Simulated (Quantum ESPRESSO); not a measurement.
**Collinear magnetic orders of NaYbS2 with Quantum ESPRESSO**

Aim: find out which collinear order of NaYbS2 costs least.

Main program and level: Quantum ESPRESSO 7.5; PBE; plane waves with SSSP 1.3 efficiency PBE potentials, no spin-orbit coupling.

**1. Starting point**

The structure is trigonal, space group R-3m (No. 166). Conventional cell: a = 3.901 Å, b = 3.901 Å, c = 19.736 Å, α = 90.00°, β = 90.00°, γ = 120.00°. Nearest to Na lie 6 S at 2.88 Å. Nearest to Yb lie 6 S at 2.71 Å. S has 3 Yb at 2.71 Å and 3 Na at 2.88 Å nearest. Farther neighbours and most contacts between anions are not listed.

The cell comes from the Crystallography Open Database.

**2. Run 1, typed as ferro +**

The signs are those of the starting moments on the seeded atoms, the atoms that are given a moment.

File pw.in:

```
&CONTROL
  calculation = 'scf'
  prefix = 'pwscf'
  outdir = './tmp'
  pseudo_dir = './pseudo'
  disk_io = 'nowf'
  tprnfor = .true.
  tstress = .true.
/
&SYSTEM
  ibrav = 0
  nat = 4
  ntyp = 3
  ecutwfc = 50
  ecutrho = 400
  nbnd = 32
  occupations = 'smearing'
  smearing = 'fd'
  degauss = 0.00734986
  nspin = 2
  starting_magnetization(1) = 0
  starting_magnetization(2) = 0.0417
  starting_magnetization(3) = 0
/
&ELECTRONS
  conv_thr = 8d-09
  electron_maxstep = 150
  mixing_beta = 0.3
/
ATOMIC_SPECIES
Na     22.9898 na_pbe_v1.5.uspp.F.UPF
Yb    173.0540 Yb.paw.z_24.atompaw.wentzcovitch.v1.2.upf
S      32.0600 s_pbe_v1.4.uspp.F.UPF
CELL_PARAMETERS bohr
   3.6860997787    2.1281706995   12.4318782653
  -3.6860997787    2.1281706995   12.4318782653
   0.0000000000   -4.2563413990   12.4318782653
ATOMIC_POSITIONS crystal
Na      0.5000000000    0.5000000000    0.5000000000
Yb      0.0000000000    0.0000000000    0.0000000000
S       0.2572300000    0.2572300000    0.2572300000
S       0.7427700000    0.7427700000    0.7427700000
K_POINTS automatic
6 6 6 0 0 0
```

Command:

```bash
$ OMP_NUM_THREADS=1 mpirun -n 4 pw.x -nk 4 -in pw.in > pw.out
```

Log:

```text
Program PWSCF v.7.5 starts

     file Yb.paw.z_24.atompaw.wentzcovitch.v1.2.upf: wavefunction(s)  6S 0P 5D 0D 4F 0F renormalized
     Message from routine setup:
     using ibrav=0 with symmetry is DISCOURAGED, use correct ibrav instead

     K-points division:     npool     =       4
     Subspace diagonalization in iterative solution of the eigenvalue problem:

     G-vector sticks info
     --------------------
     sticks:   dense  smooth     PW     G-vecs:    dense   smooth      PW
     Sum        2955    1481    463                79075    28057    4861

     Using Slab Decomposition

     bravais-lattice index     =            0
     lattice parameter (alat)  =      13.1403  a.u.
     unit-cell volume          =     585.1424 (a.u.)^3
     number of atoms/cell      =            4
     number of atomic types    =            3
     number of electrons       =        45.00
     number of Kohn-Sham states=           32
     kinetic-energy cutoff     =      50.0000  Ry
     charge density cutoff     =     400.0000  Ry
     scf convergence threshold =      8.0E-09
     mixing beta               =       0.3000
     number of iterations used =            8  plain     mixing
     Exchange-correlation=  SLA  PW   PBX  PBC
                           (   1   4   3   4   0   0   0)

     celldm(1)=  13.140321  celldm(2)=   0.000000  celldm(3)=   0.000000
     celldm(4)=   0.000000  celldm(5)=   0.000000  celldm(6)=   0.000000

     crystal axes: (cart. coord. in units of alat)
               a(1) = (   0.280518   0.161957   0.946086 )
               a(2) = (  -0.280518   0.161957   0.946086 )
               a(3) = (   0.000000  -0.323915   0.946086 )

     reciprocal axes: (cart. coord. in units 2 pi/alat)
               b(1) = (  1.782415  1.029078  0.352329 )
               b(2) = ( -1.782415  1.029078  0.352329 )
               b(3) = (  0.000000 -2.058156  0.352329 )

     PseudoPot. # 1 for Na read from file:
     na_pbe_v1.5.uspp.F.UPF
     Pseudo is Ultrasoft, Zval =  9.0
     Generated by new atomic code, or converted to UPF format
     Using radial grid of  819 points,  5 beta functions with:
                l(1) =   0
                l(2) =   0
                l(3) =   1
                l(4) =   1
                l(5) =   2
     Q(r) pseudized with  8 coefficients,  rinner =    1.250   1.250   1.250
                                                       1.250   1.250

     PseudoPot. # 2 for Yb read from file:
     Yb.paw.z_24.atompaw.wentzcovitch.v1.2.upf
     Pseudo is Projector augmented-wave + core cor, Zval = 24.0
     Generated using ATOMPAW code
     Shape of augmentation charge: BESSEL
     Using radial grid of 1117 points,  8 beta functions with:
                l(1) =   0
                l(2) =   0
                l(3) =   1
                l(4) =   1
                l(5) =   2
                l(6) =   2
                l(7) =   3
                l(8) =   3
     Q(r) pseudized with 0 coefficients

     PseudoPot. # 3 for S  read from file:
     s_pbe_v1.4.uspp.F.UPF
     Pseudo is Ultrasoft + core correction, Zval =  6.0
     Generated by new atomic code, or converted to UPF format
     Using radial grid of  907 points,  6 beta functions with:
                l(1) =   0
                l(2) =   0
                l(3) =   1
                l(4) =   1
                l(5) =   2
                l(6) =   2
     Q(r) pseudized with  8 coefficients,  rinner =    1.300   1.300   1.300
                                                       1.300   1.300

     atomic species   valence    mass     pseudopotential
     Na                9.00    22.98980     Na( 1.00)
     Yb               24.00   173.05400     Yb( 1.00)
     S                 6.00    32.06000     S ( 1.00)

     Starting magnetic structure
     atomic species   magnetization
     Na              0.000
     Yb              0.042
     S               0.000

     12 Sym. Ops., with inversion, found

   Cartesian axes

     site n.     atom                  positions (alat units)
         1        Na     tau(   1) = (   0.0000000   0.0000000   1.4191295  )
         2        Yb     tau(   2) = (   0.0000000   0.0000000   0.0000000  )
         3        S      tau(   3) = (   0.0000000   0.0000000   0.7300854  )
         4        S      tau(   4) = (  -0.0000000   0.0000000   2.1081736  )

     number of k points=    32  Fermi-Dirac smearing, width (Ry)=  0.0073
                       cart. coord. in units 2pi/alat
        k(    1) = (   0.0000000   0.0000000   0.0000000), wk =   0.0046296
        k(    2) = (   0.0000000  -0.3430260   0.0587214), wk =   0.0277778
        k(    3) = (   0.0000000  -0.6860520   0.1174429), wk =   0.0277778
        k(    4) = (  -0.0000000   1.0290779  -0.1761643), wk =   0.0138889
        k(    5) = (  -0.2970692  -0.1715130   0.1174429), wk =   0.0277778
        [... 27 further k-points ...]

     Dense  grid:    79075 G-vectors     FFT dimensions: (  90,  90,  90)

     Smooth grid:    28057 G-vectors     FFT dimensions: (  60,  60,  60)

     Generating pointlists ...
     new r_m :   0.1706 (alat units)  2.2414 (a.u.) for type    1
     new r_m :   0.1606 (alat units)  2.1103 (a.u.) for type    2
     new r_m :   0.1606 (alat units)  2.1103 (a.u.) for type    3

     Initial potential from superposition of free atoms

     starting charge      44.9896, renormalised to      45.0000
     Starting wfcs are   45 randomized atomic wfcs
     Checking if some PAW data can be deallocated...

     Self-consistent Calculation

     iteration #  1     ecut=    50.00 Ry     beta= 0.30
     Davidson diagonalization with overlap
     ethr =  1.00E-02,  avg # of iterations =  7.2

     Threshold (ethr) on eigenvalues was too large:
     Diagonalizing with lowered threshold

     Davidson diagonalization with overlap
     ethr =  7.27E-04,  avg # of iterations =  1.5

     total energy              =   -1154.96245023 Ry
     estimated scf accuracy    <       0.32276831 Ry

     total magnetization       =     0.19 Bohr mag/cell
     absolute magnetization    =     0.19 Bohr mag/cell

     iteration #  2     ecut=    50.00 Ry     beta= 0.30
     Davidson diagonalization with overlap
     ethr =  7.17E-04,  avg # of iterations =  2.5

     total energy              =   -1155.03895389 Ry
     estimated scf accuracy    <       0.85522963 Ry

     total magnetization       =     1.05 Bohr mag/cell
     absolute magnetization    =     1.08 Bohr mag/cell

     iteration #  3     ecut=    50.00 Ry     beta= 0.30
     Davidson diagonalization with overlap
     ethr =  7.17E-04,  avg # of iterations =  2.0

     total energy              =   -1155.06634878 Ry
     estimated scf accuracy    <       0.10326284 Ry

     total magnetization       =     0.86 Bohr mag/cell
     absolute magnetization    =     0.86 Bohr mag/cell

     [... further iterations left out ...]

     iteration # 14     ecut=    50.00 Ry     beta= 0.30
     Davidson diagonalization with overlap
     ethr =  7.03E-09,  avg # of iterations =  1.2

     total energy              =   -1155.11909558 Ry
     estimated scf accuracy    <       0.00000028 Ry

     total magnetization       =     0.63 Bohr mag/cell
     absolute magnetization    =     0.64 Bohr mag/cell

     iteration # 15     ecut=    50.00 Ry     beta= 0.30
     Davidson diagonalization with overlap
     ethr =  6.31E-10,  avg # of iterations =  2.0

     total energy              =   -1155.11909555 Ry
     estimated scf accuracy    <       0.00000052 Ry

     total magnetization       =     0.64 Bohr mag/cell
     absolute magnetization    =     0.64 Bohr mag/cell

     iteration # 16     ecut=    50.00 Ry     beta= 0.30
     Davidson diagonalization with overlap
     ethr =  6.31E-10,  avg # of iterations =  1.6

     total energy              =   -1155.11909572 Ry
     estimated scf accuracy    <          8.5E-09 Ry

     total magnetization       =     0.64 Bohr mag/cell
     absolute magnetization    =     0.64 Bohr mag/cell

     iteration # 17     ecut=    50.00 Ry     beta= 0.30
     Davidson diagonalization with overlap
     ethr =  1.88E-11,  avg # of iterations =  4.1

     Magnetic moment per site  (integrated on atomic sphere of radius R)
     atom   1 (R=0.171)  charge=  8.1898  magn=  0.0019
     atom   2 (R=0.161)  charge= 21.3911  magn=  0.4997
     atom   3 (R=0.161)  charge=  4.9238  magn=  0.0521
     atom   4 (R=0.161)  charge=  4.9238  magn=  0.0521

     End of self-consistent calculation

     [... lines left out ...]
     the Fermi energy is     7.1959 ev

!    total energy              =   -1155.11909573 Ry
     estimated scf accuracy    <          2.4E-09 Ry
     smearing contrib. (-TS)   =      -0.01326942 Ry
     internal energy E=F+TS    =   -1155.10582631 Ry

     The total energy is F=E-TS. E is the sum of the following terms:
     one-electron contribution =    -525.63947352 Ry
     hartree contribution      =     248.37777398 Ry
     xc contribution           =     -69.68903886 Ry
     ewald contribution        =    -321.24784626 Ry
     one-center paw contrib.   =    -486.90724165 Ry

     total magnetization       =     0.64 Bohr mag/cell
     absolute magnetization    =     0.64 Bohr mag/cell

     convergence has been achieved in  17 iterations

     Forces acting on atoms (cartesian axes, Ry/au):

     atom    1 type  1   force =     0.00000000    0.00000000    0.00000000
     atom    2 type  2   force =     0.00000000    0.00000000    0.00000000
     atom    3 type  3   force =     0.00000000   -0.00000000   -0.00088958
     atom    4 type  3   force =     0.00000000   -0.00000000    0.00088958

     Total force =     0.001258     Total SCF correction =     0.000016

     Computing stress (Cartesian axis) and pressure

          total   stress  (Ry/bohr**3)                   (kbar)     P=       19.71
   0.00013996   0.00000000  -0.00000000           20.59        0.00       -0.00
   0.00000000   0.00013996   0.00000000            0.00       20.59        0.00
   0.00000000  -0.00000000   0.00012207            0.00       -0.00       17.96

=------------------------------------------------------------------------------=
   JOB DONE.
=------------------------------------------------------------------------------=
```

The job ended after 2.4 min (4 MPI ranks of Intel Xeon Platinum 8488C (Sapphire Rapids), shared host; peak memory 1.5 GiB; 9.8 min of CPU time).

Spin moment in the atom's sphere by atom:

| atom | spin moment in the atom's sphere (μB) |
| --- | --- |
| Na1 | 0.002 |
| Yb2 | 0.500 |
| S3 | 0.052 |
| S4 | 0.052 |

Numbers from this step:

```yaml
smearing_term_ts: 0.1805 eV
pressure: 1.971 GPa
magnetization: 0.636 μB
absolute_magnetization: 0.641 μB
final_state: ferromagnetic
```

[end of part 1 of 3]

[Logs and program files are shortened in this print: banners, set-up blocks, solver, clock and traceback lines can be left out without a mark of their own.]

[Logs are printed without paths, hosts, clocks, repeated set-up lines and the standing remarks that a program may print on its own settings, such as how far it seeks lower states.]

[Hosts, paths, dates, database ids (printed as entryN), source tags and the programs' standing remarks are cut or masked in the printed files.]

[Where a cell is said to come from a database of computed structures, the database is the Materials Project.]
